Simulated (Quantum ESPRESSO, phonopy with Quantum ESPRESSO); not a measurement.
# AlAs (F-43m): thermal conductivity from displaced supercells, part 5 of 5

Aim: the lattice thermal conductivity of AlAs, from forces on displaced supercells.

Experimental results on record:
- thermal conductivity 98 W/m/K near room temperature (given in “Combining the AFLOW GIBBS and Elastic Libraries to efficiently and robustly screen thermo-mechanical properties of solids”, 2017, arXiv:1611.05714)

Quantum ESPRESSO 7.5; DFT LDA, scalar-relativistic, plane waves, GBRV ultrasoft pseudopotentials.

So far, mean eps_inf: step 5 (zone-centre response) 10.1.

## 6. A displaced supercell

One atom (for the harmonic constants) or a pair of atoms (for the cubic ones) is moved by a few hundredths of an ångström; the forces on all atoms give a column of force constants. The threshold is tight because the forces are small.

System of this step: AlAs. The cell holds 54 atoms: 27 Al and 27 As. Its edges and angles: a = 11.956 Å, b = 11.956 Å, c = 11.956 Å, α = 60.0°, β = 60.0°, γ = 60.0°. It derives from AlAs, repeated 3×3×3.

Contents of disp-00001.in:

```
&control
   calculation = 'scf'
   prefix = 'x'
   outdir = './tmp'
   pseudo_dir = './pseudo'
   tprnfor = .true.
   disk_io = 'none'
/
&system
   ibrav = 0
   nat = 54
   ntyp = 2
   ecutwfc = 40.0
   ecutrho = 240.0
   occupations = 'fixed'
   nbnd = 110
/
&electrons
   conv_thr = 1.0d-11
   mixing_beta = 0.7
   electron_maxstep = 100
/
ATOMIC_SPECIES
 Al     26.9815  Al.upf
 As     74.9216  As.upf
CELL_PARAMETERS angstrom
     0.000000000    8.454000000    8.454000000
     8.454000000    0.000000000    8.454000000
     8.454000000    8.454000000    0.000000000
ATOMIC_POSITIONS crystal
 Al     0.001672834   0.000000000   0.000000000
 Al     0.333333333   0.000000000   0.000000000
 Al     0.666666667   0.000000000   0.000000000
 Al     0.000000000   0.333333333   0.000000000
 Al     0.333333333   0.333333333   0.000000000
 Al     0.666666667   0.333333333   0.000000000
 Al     0.000000000   0.666666667   0.000000000
 Al     0.333333333   0.666666667   0.000000000
 Al     0.666666667   0.666666667   0.000000000
 Al     0.000000000   0.000000000   0.333333333
 Al     0.333333333   0.000000000   0.333333333
 Al     0.666666667   0.000000000   0.333333333
 Al     0.000000000   0.333333333   0.333333333
 Al     0.333333333   0.333333333   0.333333333
 Al     0.666666667   0.333333333   0.333333333
 Al     0.000000000   0.666666667   0.333333333
 Al     0.333333333   0.666666667   0.333333333
 Al     0.666666667   0.666666667   0.333333333
 Al     0.000000000   0.000000000   0.666666667
 Al     0.333333333   0.000000000   0.666666667
 Al     0.666666667   0.000000000   0.666666667
 Al     0.000000000   0.333333333   0.666666667
 Al     0.333333333   0.333333333   0.666666667
 Al     0.666666667   0.333333333   0.666666667
 Al     0.000000000   0.666666667   0.666666667
 Al     0.333333333   0.666666667   0.666666667
 Al     0.666666667   0.666666667   0.666666667
 As     0.083333333   0.083333333   0.083333333
 As     0.416666667   0.083333333   0.083333333
 As     0.750000000   0.083333333   0.083333333
 As     0.083333333   0.416666667   0.083333333
 As     0.416666667   0.416666667   0.083333333
 As     0.750000000   0.416666667   0.083333333
 As     0.083333333   0.750000000   0.083333333
 As     0.416666667   0.750000000   0.083333333
 As     0.750000000   0.750000000   0.083333333
 As     0.083333333   0.083333333   0.416666667
 As     0.416666667   0.083333333   0.416666667
 As     0.750000000   0.083333333   0.416666667
 As     0.083333333   0.416666667   0.416666667
 As     0.416666667   0.416666667   0.416666667
 As     0.750000000   0.416666667   0.416666667
 As     0.083333333   0.750000000   0.416666667
 As     0.416666667   0.750000000   0.416666667
 As     0.750000000   0.750000000   0.416666667
 As     0.083333333   0.083333333   0.750000000
 As     0.416666667   0.083333333   0.750000000
 As     0.750000000   0.083333333   0.750000000
 As     0.083333333   0.416666667   0.750000000
 As     0.416666667   0.416666667   0.750000000
 As     0.750000000   0.416666667   0.750000000
 As     0.083333333   0.750000000   0.750000000
 As     0.416666667   0.750000000   0.750000000
 As     0.750000000   0.750000000   0.750000000
K_POINTS automatic
 2 2 2 0 0 0
```

Run with:

```sh
> OMP_NUM_THREADS=1 mpirun -n 4 pw.x -nk 4 -in disp-00001.in > disp-00001.out
```

The program printed:

```text
[banner, memory and clock lines left out]
Program PWSCF v.7.5

     Message from routine setup:
     using ibrav=0 with symmetry is DISCOURAGED, use correct ibrav instead

     G-vector sticks info

     bravais-lattice index     =            0
     lattice parameter (alat)  =      22.5931  a.u.
     unit-cell volume          =    8154.8002 (a.u.)^3
     number of atoms/cell      =           54
     number of atomic types    =            2
     number of electrons       =       216.00
     number of Kohn-Sham states=          110
     kinetic-energy cutoff     =      40.0000  Ry
     charge density cutoff     =     240.0000  Ry
     scf convergence threshold =      1.0E-11
     mixing beta               =       0.7000
     number of iterations used =            8  plain     mixing
     Exchange-correlation= SLA  PZ   NOGX NOGC
                           (   1   1   0   0   0   0   0)

     celldm(1)=  22.593115  celldm(2)=   0.000000  celldm(3)=   0.000000
     celldm(4)=   0.000000  celldm(5)=   0.000000  celldm(6)=   0.000000

     crystal axes: (cart. coord. in units of alat)
               a(1) = (   0.000000   0.707107   0.707107 )
               a(2) = (   0.707107   0.000000   0.707107 )
               a(3) = (   0.707107   0.707107   0.000000 )

     reciprocal axes: (cart. coord. in units 2 pi/alat)
               b(1) = ( -0.707107  0.707107  0.707107 )
               b(2) = (  0.707107 -0.707107  0.707107 )
               b(3) = (  0.707107  0.707107 -0.707107 )

     PseudoPot. # 1 for Al read from file:
     ./pseudo/Al.upf
     Pseudo is Ultrasoft + core correction, Zval =  3.0
     Using radial grid of  893 points,  3 beta functions with:
                l(1) =   0
                l(2) =   1
                l(3) =   2
     Q(r) pseudized with  8 coefficients,  rinner =    0.900   0.900   0.900
                                                       0.900   0.900

     PseudoPot. # 2 for As read from file:
     ./pseudo/As.upf
     Pseudo is Ultrasoft + core correction, Zval =  5.0
     Using radial grid of  875 points,  6 beta functions with:
                l(1) =   0
                l(2) =   0
                l(3) =   1
                l(4) =   1
                l(5) =   2
                l(6) =   2
     Q(r) pseudized with  8 coefficients,  rinner =    1.300   1.300   1.300
                                                       1.300   1.300

     atomic species   valence    mass     pseudopotential
     Al                3.00    26.98150     Al( 1.00)
     As                5.00    74.92160     As( 1.00)

      2 Sym. Ops. (no inversion) found

   Cartesian axes

     site n.     atom                  positions (alat units)
         1        Al     tau(   1) = (   0.0000000   0.0011829   0.0011829  )
         2        Al     tau(   2) = (   0.0000000   0.2357023   0.2357023  )
         3        Al     tau(   3) = (   0.0000000   0.4714045   0.4714045  )
         4        Al     tau(   4) = (   0.2357023   0.0000000   0.2357023  )
         5        Al     tau(   5) = (   0.2357023   0.2357023   0.4714045  )
         6        Al     tau(   6) = (   0.2357023   0.4714045   0.7071068  )
[...]
25        Al     tau(  25) = (   0.9428090   0.4714045   0.4714045  )
        26        Al     tau(  26) = (   0.9428090   0.7071068   0.7071068  )
        27        Al     tau(  27) = (   0.9428090   0.9428090   0.9428090  )
        28        As     tau(  28) = (   0.1178511   0.1178511   0.1178511  )
        29        As     tau(  29) = (   0.1178511   0.3535534   0.3535534  )
        30        As     tau(  30) = (   0.1178511   0.5892557   0.5892557  )
        31        As     tau(  31) = (   0.3535534   0.1178511   0.3535534  )
        32        As     tau(  32) = (   0.3535534   0.3535534   0.5892557  )
        33        As     tau(  33) = (   0.3535534   0.5892557   0.8249579  )
[...]
estimated scf accuracy    <       0.18242004 Ry

     iteration #  3     ecut=    40.00 Ry     beta= 0.70
     Davidson diagonalization with overlap
     ethr =  8.45E-05,  avg # of iterations =  7.8

     total energy              =   -1255.96845616 Ry
     estimated scf accuracy    <       0.00633363 Ry

     iteration #  4     ecut=    40.00 Ry     beta= 0.70
     Davidson diagonalization with overlap
     ethr =  2.93E-06,  avg # of iterations = 10.8

     total energy              =   -1255.97079650 Ry
     estimated scf accuracy    <       0.00245820 Ry

     iteration #  5     ecut=    40.00 Ry     beta= 0.70
     Davidson diagonalization with overlap
     ethr =  1.14E-06,  avg # of iterations =  1.2

     total energy              =   -1255.97001081 Ry
     estimated scf accuracy    <       0.00122497 Ry

     iteration #  6     ecut=    40.00 Ry     beta= 0.70
[...]
total energy              =   -1255.97049524 Ry
     estimated scf accuracy    <       0.00030071 Ry

[...]
total energy              =   -1255.97054322 Ry
[...]
iteration # 16     ecut=    40.00 Ry     beta= 0.70
     Davidson diagonalization with overlap
     ethr =  2.41E-13,  avg # of iterations =  5.8

     total energy              =   -1255.97054322 Ry
     estimated scf accuracy    <          1.4E-10 Ry

     iteration # 17     ecut=    40.00 Ry     beta= 0.70
     Davidson diagonalization with overlap
     ethr =  1.00E-13,  avg # of iterations =  2.7

     total energy              =   -1255.97054322 Ry
     estimated scf accuracy    <          5.3E-11 Ry

     iteration # 18     ecut=    40.00 Ry     beta= 0.70
     Davidson diagonalization with overlap
     ethr =  1.00E-13,  avg # of iterations =  1.5

     End of self-consistent calculation

          k = 0.0000 0.0000 0.0000 ( 34717 PWs)   bands (ev):

    -7.2538  -6.2991  -6.2918  -6.2906  -6.2906  -6.2906  -6.2906  -6.2894
    -6.2828  -5.9522  -5.9468  -5.9465  -5.9465  -5.9462  -5.9408  -5.3999
    -5.3892  -5.3883  -5.3880  -5.3875  -5.3873  -5.3873  -5.3870  -5.3865
    -5.3862  -5.3853  -5.3742  -0.3866  -0.3836  -0.3825  -0.3807  -0.3803
    -0.3799  -0.3799  -0.3794  -0.3790  -0.3773  -0.3762  -0.3734   0.1682
     0.1707   0.1734   0.1735   0.1735   0.1735   0.1763   0.1787   0.3922
[...]
4.0921   4.7574   4.7594   4.7615   6.6357   6.6864

          k =-0.3536-0.3536 0.3536 ( 34844 PWs)   bands (ev):

[...]
4.4855   4.4887   4.4888   4.4922   6.7354   6.7919

          k =-0.7071 0.0000 0.0000 ( 34932 PWs)   bands (ev):

[...]
4.4094   4.4109   4.4110   4.4123   6.0641   6.9385

          k = 0.3536-0.3536-0.3536 ( 34844 PWs)   bands (ev):

[...]
4.4833   4.4871   4.4907   4.4908   6.7341   6.7911

          k =-0.3536-0.3536-0.3536 ( 34844 PWs)   bands (ev):

[...]
4.4867   4.4867   4.4904   4.4944   6.7367   6.7925

          k =-0.0000-0.7071 0.0000 ( 34932 PWs)   bands (ev):

[...]
3.0221   3.0236   3.0263   3.0272   3.0595   3.0612   3.0630   3.0633
     3.0637   3.0641   3.0661   3.0685   3.4570   3.4615   3.4642   3.4643
     3.4648   3.4649   3.4675   3.4721   3.9492   3.9513   3.9543   3.9565
     4.4070   4.4100   4.4118   4.4150   6.0641   6.9385

     highest occupied, lowest unoccupied level (ev):     4.7615    6.0641

!    total energy              =   -1255.97054322 Ry
     estimated scf accuracy    <          2.4E-12 Ry

     The total energy is the sum of the following terms:
     one-electron contribution =     111.80398840 Ry
     hartree contribution      =      43.91920866 Ry
     xc contribution           =    -955.52096426 Ry
     ewald contribution        =    -456.17277601 Ry

     convergence has been achieved in  18 iterations

     Forces acting on atoms (cartesian axes, Ry/au):

     atom    1 type  1   force =    -0.00020508   -0.00555292   -0.00555292
     atom    2 type  1   force =    -0.00013850    0.00033463    0.00033463
     atom    3 type  1   force =     0.00014291    0.00032939    0.00032939
     atom    4 type  1   force =     0.00024763   -0.00041995    0.00022657
     atom    5 type  1   force =     0.00000001    0.00009388    0.00009352
     atom    6 type  1   force =    -0.00024761    0.00022361   -0.00042151
[...]
atom   52 type  2   force =    -0.00002613    0.00001044    0.00001044
     atom   53 type  2   force =     0.00002622    0.00001087    0.00001087
     atom   54 type  2   force =    -0.00000003   -0.00001198   -0.00001198

     Total force =     0.009669     Total SCF correction =     0.000003
     Message from routine punch:
     Nothing written, as per user request (disk_io='none')
```

Run time: 13 min. Hardware: 4 MPI ranks of Arm Neoverse V2, shared host; 51 min of CPU time.

This step gave:

| Quantity | Value |
| --- | --- |
| gap on the k-mesh | 1.303 eV |

At this level the gap is 1.30 eV on the k-mesh of the self-consistent run, which can miss the band edges.

## 7. Harmonic constants from the forces

This step: DFT LDA, scalar-relativistic, plane waves, GBRV ultrasoft pseudopotentials (phonopy with Quantum ESPRESSO 4.10.0 / 7.5).

The job ended after 13 min (8 threads).

Numbers from this step:

* point group: -43m
* highest frequency: 395.6 cm⁻¹
* Debye temperature from the second moment: 493 K
* lowest frequency on the path: 0 cm⁻¹
* zero-point energy: 0.08816 eV/cell
* Γ frequencies: 0, 0, 0, 360.3, 360.3, 360.3 cm⁻¹ (negative: imaginary)

Phonopy, LO-TO term from ph.x's tensors. The phonon branches at the labelled points (cm⁻¹):

```
    point  branch 1  branch 2  branch 3  branch 4  branch 5  branch 6
        Γ         0         0         0       360       360       394
  halfway        80        80       148       345       345       395
        X        94        94       217       323       323       384
  halfway        95       107       212       324       326       378
        U        95       130       201       327       332       366
jump to K        95       130       201       327       332       366
  halfway        65        98       154       352       353       376
        Γ         0         0         0       360       360       394
  halfway        56        56       146       354       354       386
        L        73        73       212       346       346       364
  halfway        90       119       200       335       349       353
        W       116       122       197       325       346       350
  halfway       106       108       208       324       329       373
        X        94        94       217       323       323       384
```

The phonon branches as a text plot (rows in cm⁻¹):

```
    387 |**************          **************                **
    371 |              ****     *              ***           **
    354 |*****             ********************** ***********
    338 |     *****      *****                   *******   **
    321 |          ********                             *********
    305 |
    288 |
    272 |
    255 |
    239 |
    223 |            **                                        **
    206 |          **  ****                     *******    ****
    190 |         *        ***                 *       ****
    173 |       **            **             **
    157 |                       *
    140 |     **           *                *
    124 |                ** **** **                   *******
    107 |    *         **                  *         *  **  ***
     91 |       **************  *  **               ****       **
     74 |  ** **              ** **      **    ******
     58 |    *                  *****       ***
     41 | ***                      ***  *  *
     25 | *                          *  ***
      8 |*                            **
         Γ           X  U|K            Γ         L        W     X
```

Phonopy on the run's constants, 17x17x17 mesh, Gaussian sigma 3.1 cm⁻¹. Table of modes by wavenumber; read off at these points; values in 1/cm⁻¹/cell:

```
wavenumber (cm⁻¹)       Al       As
            -10.0        0        0
              0.0   2.0e-5   5.7e-5
             10.0   2.8e-5   7.4e-5
             20.0   1.7e-4   4.7e-4
             30.0   3.9e-4  0.00112
             40.0   6.5e-4  0.00186
             50.0  0.00123  0.00357
             60.0  0.00209  0.00615
             70.0  0.00462   0.0136
             80.0  0.00765   0.0225
             90.0   0.0110   0.0318
             94.9   0.0122   0.0343
            100.0  0.00961   0.0273
            110.0  0.00529   0.0156
            120.0  0.00485   0.0141
            130.0  0.00452   0.0132
            140.0   9.4e-4  0.00360
            150.0   6.1e-4  0.00311
            160.0   6.6e-4  0.00382
            170.0   8.5e-4  0.00579
            180.0    0.001  0.00872
            190.0  0.00125   0.0193
            197.0  0.00139   0.0396
            200.0  0.00113   0.0349
            210.0   1.9e-4  0.00883
            220.0        0   3.8e-4
            230.0        0        0
            240.0        0        0
            250.0        0        0
            260.0        0        0
            270.0        0        0
            280.0        0        0
            290.0        0        0
            300.0        0        0
            310.0        0        0
            320.0  0.00414  0.00168
            330.0   0.0350   0.0117
            340.0   0.0469   0.0138
            347.6   0.0682   0.0202
            350.0   0.0652   0.0192
            360.0   0.0355  0.00594
            370.0   0.0208  0.00190
            380.0   0.0182  0.00197
            390.0   0.0128  0.00257
            400.0   8.5e-4   2.2e-4
            410.0        0        0
```

Harmonic. Thermo, by row:

```
T (K)  F_vib (meV/atom)  S (J/mol-atom/K)  C_V (J/mol-atom/K)
    0             44.08                 0                   0
   50             43.67             2.738               5.472
  100             40.77             8.502               11.63
  150             34.88             14.15               16.22
  200              26.2             19.25               19.11
  250             15.04             23.71               20.86
  300              1.72             27.62               21.96
  350             -13.5             31.07               22.68
  400            -30.41             34.13               23.17
  450            -48.82             36.88               23.52
  500            -68.59             39.37               23.78
  550            -89.59             41.65               23.97
  600            -111.7             43.74               24.12
  650            -134.9             45.67               24.24
  700              -159             47.48               24.34
  750            -184.1             49.16               24.41
  800              -210             50.73               24.47
  850            -236.6             52.22               24.53
  900            -264.1             53.62               24.57
  950            -292.2             54.95               24.61
 1000              -321             56.22               24.64
```

No LO-TO term. Modes at Γ, with each element's share of the kinetic energy:

```
mode  frequency (cm⁻¹)  symmetry  Al %  As %
   1               0.0        T2    26    74
   2               0.0        T2    26    74
   3               0.0        T2    26    74
   4             360.3        T2    74    26
   5             360.3        T2    74    26
   6             360.3        T2    74    26
```

Displacements in mode 4 (360.3 cm⁻¹), the largest set to 1:
```
Al1  0.00  0.00  1.00
As2  0.00  0.00 -0.36
```

No mode is imaginary beyond numerical noise along the path.

The time given is that of the 2 pw.x runs on displaced cells behind this step.

## 8. Outcome

```
κ at 300 K : not obtained
```

**Reading.** The third-order batch did not finish on sound settings.

[Logs are printed without paths, hosts, clocks, repeated set-up lines and the standing remarks that a program may print on its own settings, such as how far it seeks lower states.]

[Hosts, paths, dates, database ids (printed as entryN), source tags and the programs' standing remarks are cut or masked in the printed files.]

[A step with changed settings may run another functional than the one named; its input shows which.]

[Of the runs on displaced cells, only some may be shown.]
